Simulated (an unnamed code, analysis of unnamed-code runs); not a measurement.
## LiTaF6 (R-3): the host for defect calculations

Aim: the runs on the perfect crystal LiTaF6 (R-3) that a defect calculation needs first.

Main program and level: unnamed code; plane-wave PAW DFT, PBEsol; single point of the host's primitive cell on a dense mesh, in the first sound run; inputs show where later runs differ.

### 1. The starting structure

It takes space group R-3 (No. 148, trigonal). Conventional cell: a = 5.563 Å, b = 5.563 Å, c = 13.640 Å, α = 90.00°, β = 90.00°, γ = 120.00°. Nearest to Li lie 6 F at 2.03 Å. Nearest to Ta lie 6 F at 1.91 Å. Nearest to F lie 1 Ta at 1.91 Å and 1 Li at 2.03 Å. Farther neighbours and most contacts between anions are not listed.

### 2. Primitive cell on a dense mesh

A dense mesh gives the host's converged energy, against which the supercell's sampling is tested.

dense/input.yaml reads:

```yaml
crystal:
  lattice:
    - [2.7816882701, 1.6060084883, 4.5466997404]
    - [-2.7816882701, 1.6060084883, 4.5466997404]
    - [0.0, -3.2120169264, 4.5466997581]
  atoms:
    - { symbol: Li, position: [0.5, 0.5, 0.5] }
    - { symbol: Ta, position: [1.0, 0.0, 0.0] }
    - { symbol: F, position: [0.7516415244, 0.2422229104, 0.7639823538] }
    - { symbol: F, position: [0.2422229104, 0.7639823538, 0.7516415244] }
    - { symbol: F, position: [0.7639823538, 0.7516415244, 0.2422229104] }
    - { symbol: F, position: [0.2483584756, 0.7577770896, 0.2360176462] }
    - { symbol: F, position: [0.7577770896, 0.2360176462, 0.2483584756] }
    - { symbol: F, position: [0.2360176462, 0.2483584756, 0.7577770896] }
basis:
  ecutwfc: 420
  xc_grid: 2
hamiltonian:
  xc: pbesol
kpoints:
  mp_grid: { grid: [6, 6, 6] }
scf:
  occupations: { method: fermi_dirac, width: 0.01 }
  max_iter: 80
```

Run with:

```bash
> dft run input.yaml --threads 4 --pin off --max-ram 7536MiB --backend cpu --events-out ev --progress --plain --runs-dir out
```

Numbers of over 12 decimals in the logs are rounded to 6 here.

The program printed:

```text
Engine: dft, aarch64-unknown-linux-gnu
Pseudopotentials: kind: paw
Pseudopotential: Li, paw, valence charge 3, recommended cutoff 420 eV (normal), Li.paw
Pseudopotential: Ta, paw, valence charge 13, recommended cutoff 420 eV (normal), Ta.paw
Pseudopotential: F, paw, valence charge 7, recommended cutoff 420 eV (normal), F.paw
Functional definition: PBEsol
  exchange = pbesol_x
  correlation = pbesol_c
Crystal: 8 atoms, lattice volume = 121.872 Å³
Basis set: ecut = 420 eV, 2421 PW (Γ), exchange–correlation on 80×80×80 points (8 copies of the dense FFT grid, shifted against one another)
Bands: 37, of which v1, the nominal top of the filled ones, is band 29 counted from 1 (28 counted from 0)
Symmetry: 6 space group operations
Space group: R-3 (ITA 148), of the structure as read, at distance tolerance 5.0e-5 Å
k-points: 40 of 216
Non-local potential: Li, projectors of the file, l = 0: 3, l = 1: 2, l = 2: 1
Non-local potential: Ta, projectors of the file, l = 0: 3, l = 1: 2, l = 2: 2, l = 3: 1
Non-local potential: F, projectors of the file, l = 0: 2, l = 1: 2, l = 2: 1
PAW form: soft (Blöchl's): semilocal exchange-correlation on the pseudo side does not see the compensation charge
PAW frozen core: Ta, regenerated for the run's functional, and the local potential with it (the file was generated under x = pbe(κ = 0.804, μ = 0.219515), c = pbe(β = 0.066725))
PAW frozen core: F, regenerated for the run's functional, and the local potential with it (the file was generated under x = pbe(κ = 0.804, μ = 0.219515), c = pbe(β = 0.066725))
PAW one-centre angular grid: Li, 110 points (default); XC on 64 Gauss nodes
PAW one-centre angular grid: Ta, 590 points (default); XC on 64 Gauss nodes
PAW one-centre angular grid: F, 110 points (default); XC on 64 Gauss nodes
Initial density: superposition of atomic densities (neutral atoms: chi_scale 0, normalization atom), corrected by the library's trained network
Initial wavefunctions: pseudopotential atomic-orbital guess
Functional: x = pbesol(κ = 0.804, μ = 0.123457), c = pbesol(β = 0.046)
SCF iter   1: F=—  HF=-14821.421848 eV  |F-HF|=—  |Δ(HF+E_count)|=         —  Δρ=1.28e-2  dr2=1.42e-1  ethr=1.77e-3  ⟨swp⟩=6.4  Hψ=6429  notcnv=0
preconditioner: auto → Resta (q_TF=auto, 2.411 Å⁻¹)  ε∞=3.2  [insulator: Δε(μ)=6.143 eV  Ē_g=15.544 eV  σ=0.010 eV  W_gap=1.00  n_scr=26 (ndim 8)  ℏωp=23.3 eV  f_vac=0.283  D(μ)=0.00/eV (n_scr^D=0)  ε∞_Penn≈3.2]
SCF iter   2: F=—  HF=-14821.387045 eV  |F-HF|=—  |Δ(HF+E_count)|=   3.48e-2  Δρ=3.23e-3  dr2=8.49e-3  ethr=2.44e-4  ⟨swp⟩=2.1  Hψ=2688  notcnv=0  defer=93
SCF iter   3: F=—  HF=-14821.384709 eV  |F-HF|=—  |Δ(HF+E_count)|=   2.34e-3  Δρ=6.72e-4  dr2=4.41e-4  ethr=1.46e-5  ⟨swp⟩=3.0  Hψ=2454  notcnv=0  defer=53
automatic band count: iteration 3 solves 36 bands in place of 37: the levels show a gap, and the empty bands left out lie too high to hold charge; the band table lists the bands solved (type scf.n_extra_bands for more)
SCF iter   4: F=—  HF=-14821.384505 eV  |F-HF|=—  |Δ(HF+E_count)|=   2.04e-4  Δρ=1.26e-4  dr2=2.33e-5  ethr=7.61e-7  ⟨swp⟩=2.4  Hψ=2790  notcnv=0  defer=53
SCF iter   5: F=—  HF=-14821.384514 eV  |F-HF|=—  |Δ(HF+E_count)|=   9.07e-6  Δρ=7.42e-5  dr2=3.45e-6  ethr=4.01e-8  ⟨swp⟩=2.0  Hψ=2720  notcnv=0  defer=53
SCF iter   6: F=—  HF=-14821.384513 eV  |F-HF|=—  |Δ(HF+E_count)|=   1.10e-6  Δρ=1.85e-5  dr2=3.38e-7  ethr=5.95e-9  ⟨swp⟩=2.1  Hψ=2162  notcnv=0  defer=53
SCF iter   7: F=-14821.384513 eV  HF=-14821.384513 eV  |F-HF|=4.35e-9  |Δ(HF+E_count)|=   2.03e-7  Δρ=3.94e-6  dr2=1.46e-8  ethr=2.10e-10  ⟨swp⟩=2.0  Hψ=2760  notcnv=0
SCF 1 converged in 7 iterations: F = -14821.384513 eV  dr2 = 1.46e-8
  greatest PAW one-centre occupation: 1.000 electrons in one spin orbital (limit 2), on the Ta atom at site 1 (counted from 0), in its partial waves of l = 0
SCF converged after 7 iterations
Free energy (F): -14821.384513 eV
Harris-Foulkes:  -14821.384513 eV  (|F-HF|=4.35e-9)
Internal energy: -14821.384513 eV  (E = F + TS)
E sigma→0 (E₀):  -14821.384513 eV
Fermi energy:    2.217642 eV
--- Per-component energies (eV) ---
  E_band       = -758.044262
  E_kinetic    = 1616.308653
  E_local      = -5951.937413  (includes V_loc(G=0)·N_el)
  E_nonlocal   = 426.312098
  E_hartree    = 2246.709455
  E_xc         = -695.354230
  E_vxc        = -820.432753  (∫ρ·V_xc dr)
  E_paw        = -9454.148669  (= ΣΔE_a)
  E_vpaw       = -521.723877  (= ΣTr[D̂ρ^β])
  E_aug_tail   = 0.012428  (compensation charges beyond the density's cutoff)
  E_ewald      = -3009.755137
  E_core_change = 0.468302  (= ΣΔE_core)
  E_smearing   = -0.000000  (= −TS)
  E_closure    = 0.000000  (closes the sum)
  Σ components = -14821.384513   (vs F -14821.384513, Δ=0.00e0)
```

The job ended after 2.1 s (4 threads of Arm Neoverse V1, shared host; peak memory 0.56 GiB).

### 3. Self-consistent run

This step: plane-wave PAW DFT, PBEsol; single point of the defect-free supercell, a test of its k-points (unnamed code).

System of this step: LiTaF6 (R-3). The cell holds 64 atoms: 8 Li, 8 Ta and 48 F. Cell: a = 11.134 Å, b = 11.134 Å, c = 11.134 Å, α = 60.0°, β = 60.0°, γ = 60.0°.

pristine.sampling/input.yaml reads:

```yaml
crystal:
  lattice:
    - [5.5633765402, 3.2120169766, 9.0933994807]
    - [-5.5633765402, 3.2120169766, 9.0933994807]
    - [0.0, -6.4240338527, 9.0933995162]
  atoms:
    - { symbol: Li, position: [0.25, 0.25, 0.25] }
    - { symbol: Ta, position: [0.0, 0.0, 0.0] }
    - { symbol: F, position: [0.3758207622, 0.1211114552, 0.3819911769] }
    - { symbol: F, position: [0.1211114552, 0.3819911769, 0.3758207622] }
    - { symbol: F, position: [0.3819911769, 0.3758207622, 0.1211114552] }
    - { symbol: F, position: [0.1241792378, 0.3788885448, 0.1180088231] }
    - { symbol: F, position: [0.3788885448, 0.1180088231, 0.1241792378] }
    - { symbol: F, position: [0.1180088231, 0.1241792378, 0.3788885448] }
    - { symbol: Li, position: [0.25, 0.25, 0.75] }
    - { symbol: Ta, position: [0.0, 0.0, 0.5] }
    - { symbol: F, position: [0.3758207622, 0.1211114552, 0.8819911769] }
    - { symbol: F, position: [0.1211114552, 0.3819911769, 0.8758207622] }
    - { symbol: F, position: [0.3819911769, 0.3758207622, 0.6211114552] }
    - { symbol: F, position: [0.1241792378, 0.3788885448, 0.6180088231] }
    - { symbol: F, position: [0.3788885448, 0.1180088231, 0.6241792378] }
    - { symbol: F, position: [0.1180088231, 0.1241792378, 0.8788885448] }
    - { symbol: Li, position: [0.25, 0.75, 0.25] }
    - { symbol: Ta, position: [0.0, 0.5, 0.0] }
    - { symbol: F, position: [0.3758207622, 0.6211114552, 0.3819911769] }
    - { symbol: F, position: [0.1211114552, 0.8819911769, 0.3758207622] }
    - { symbol: F, position: [0.3819911769, 0.8758207622, 0.1211114552] }
    - { symbol: F, position: [0.1241792378, 0.8788885448, 0.1180088231] }
    - { symbol: F, position: [0.3788885448, 0.6180088231, 0.1241792378] }
    - { symbol: F, position: [0.1180088231, 0.6241792378, 0.3788885448] }
    - { symbol: Li, position: [0.25, 0.75, 0.75] }
    - { symbol: Ta, position: [0.0, 0.5, 0.5] }
    - { symbol: F, position: [0.3758207622, 0.6211114552, 0.8819911769] }
    - { symbol: F, position: [0.1211114552, 0.8819911769, 0.8758207622] }
    - { symbol: F, position: [0.3819911769, 0.8758207622, 0.6211114552] }
    - { symbol: F, position: [0.1241792378, 0.8788885448, 0.6180088231] }
    - { symbol: F, position: [0.3788885448, 0.6180088231, 0.6241792378] }
    - { symbol: F, position: [0.1180088231, 0.6241792378, 0.8788885448] }
    - { symbol: Li, position: [0.75, 0.25, 0.25] }
    - { symbol: Ta, position: [0.5, 0.0, 0.0] }
    - { symbol: F, position: [0.8758207622, 0.1211114552, 0.3819911769] }
    - { symbol: F, position: [0.6211114552, 0.3819911769, 0.3758207622] }
    - { symbol: F, position: [0.8819911769, 0.3758207622, 0.1211114552] }
    - { symbol: F, position: [0.6241792378, 0.3788885448, 0.1180088231] }
    - { symbol: F, position: [0.8788885448, 0.1180088231, 0.1241792378] }
    - { symbol: F, position: [0.6180088231, 0.1241792378, 0.3788885448] }
    - { symbol: Li, position: [0.75, 0.25, 0.75] }
    - { symbol: Ta, position: [0.5, 0.0, 0.5] }
    - { symbol: F, position: [0.8758207622, 0.1211114552, 0.8819911769] }
    - { symbol: F, position: [0.6211114552, 0.3819911769, 0.8758207622] }
    - { symbol: F, position: [0.8819911769, 0.3758207622, 0.6211114552] }
    - { symbol: F, position: [0.6241792378, 0.3788885448, 0.6180088231] }
    - { symbol: F, position: [0.8788885448, 0.1180088231, 0.6241792378] }
    - { symbol: F, position: [0.6180088231, 0.1241792378, 0.8788885448] }
    - { symbol: Li, position: [0.75, 0.75, 0.25] }
    - { symbol: Ta, position: [0.5, 0.5, 0.0] }
    - { symbol: F, position: [0.8758207622, 0.6211114552, 0.3819911769] }
    - { symbol: F, position: [0.6211114552, 0.8819911769, 0.3758207622] }
    - { symbol: F, position: [0.8819911769, 0.8758207622, 0.1211114552] }
    - { symbol: F, position: [0.6241792378, 0.8788885448, 0.1180088231] }
    - { symbol: F, position: [0.8788885448, 0.6180088231, 0.1241792378] }
    - { symbol: F, position: [0.6180088231, 0.6241792378, 0.3788885448] }
    - { symbol: Li, position: [0.75, 0.75, 0.75] }
    - { symbol: Ta, position: [0.5, 0.5, 0.5] }
    - { symbol: F, position: [0.8758207622, 0.6211114552, 0.8819911769] }
    - { symbol: F, position: [0.6211114552, 0.8819911769, 0.8758207622] }
    - { symbol: F, position: [0.8819911769, 0.8758207622, 0.6211114552] }
    - { symbol: F, position: [0.6241792378, 0.8788885448, 0.6180088231] }
    - { symbol: F, position: [0.8788885448, 0.6180088231, 0.6241792378] }
    - { symbol: F, position: [0.6180088231, 0.6241792378, 0.8788885448] }
basis:
  ecutwfc: 420
  xc_grid: 2
hamiltonian:
  xc: pbesol
kpoints:
  mp_grid: { grid: [1, 1, 1] }
scf:
  occupations: { method: fermi_dirac, width: 0.01 }
  max_iter: 80
```

The program printed:

```text
[...]
Crystal: 64 atoms, lattice volume = 974.976 Å³
Basis set: ecut = 420 eV, 19063 PW (Γ), exchange–correlation on 150×150×150 points (8 copies of the dense FFT grid, shifted against one another)
Bands: 296, of which v1, the nominal top of the filled ones, is band 232 counted from 1 (231 counted from 0)
Symmetry: 48 space group operations
[...]
k-points: 1
[...]
SCF iter   1: F=—  HF=-118571.234701 eV  |F-HF|=—  |Δ(HF+E_count)|=         —  Δρ=1.26e-2  dr2=1.09e0  ethr=1.77e-3  ⟨swp⟩=6.0  Hψ=1082  notcnv=0  defer=32
[...]
SCF iter   7: F=-118570.952033 eV  HF=-118570.952033 eV  |F-HF|=2.14e-8  |Δ(HF+E_count)|=   1.54e-6  Δρ=3.41e-6  dr2=1.12e-7  ethr=2.10e-10  ⟨swp⟩=3.0  Hψ=535  notcnv=0
SCF 1 converged in 7 iterations: F = -118570.952033 eV  dr2 = 1.12e-7
[...]
SCF converged after 7 iterations
Free energy (F): -118570.952033 eV
[...]
Internal energy: -118570.952033 eV  (E = F + TS)
E sigma→0 (E₀):  -118570.952033 eV
Fermi energy:    2.219851 eV
[...]
```

Elapsed: 5.2 s, on 4 threads; peak memory 1.2 GiB.

Numbers from this step:

```
energy over dense mesh : 0.001939 eV/atom
```

[end of part 1 of 3]

[Logs are printed without paths, hosts, clocks, repeated set-up lines and the standing remarks that a program may print on its own settings, such as how far it seeks lower states.]

[Hosts, paths, dates, database ids (printed as entryN), source tags and the programs' standing remarks are cut or masked in the printed files.]

[Runs of the host that timed out are not shown.]

[For some hosts the program warned that the k-mesh of the response run may be too coarse for force constants and the static dielectric constant; such warnings are not always shown.]
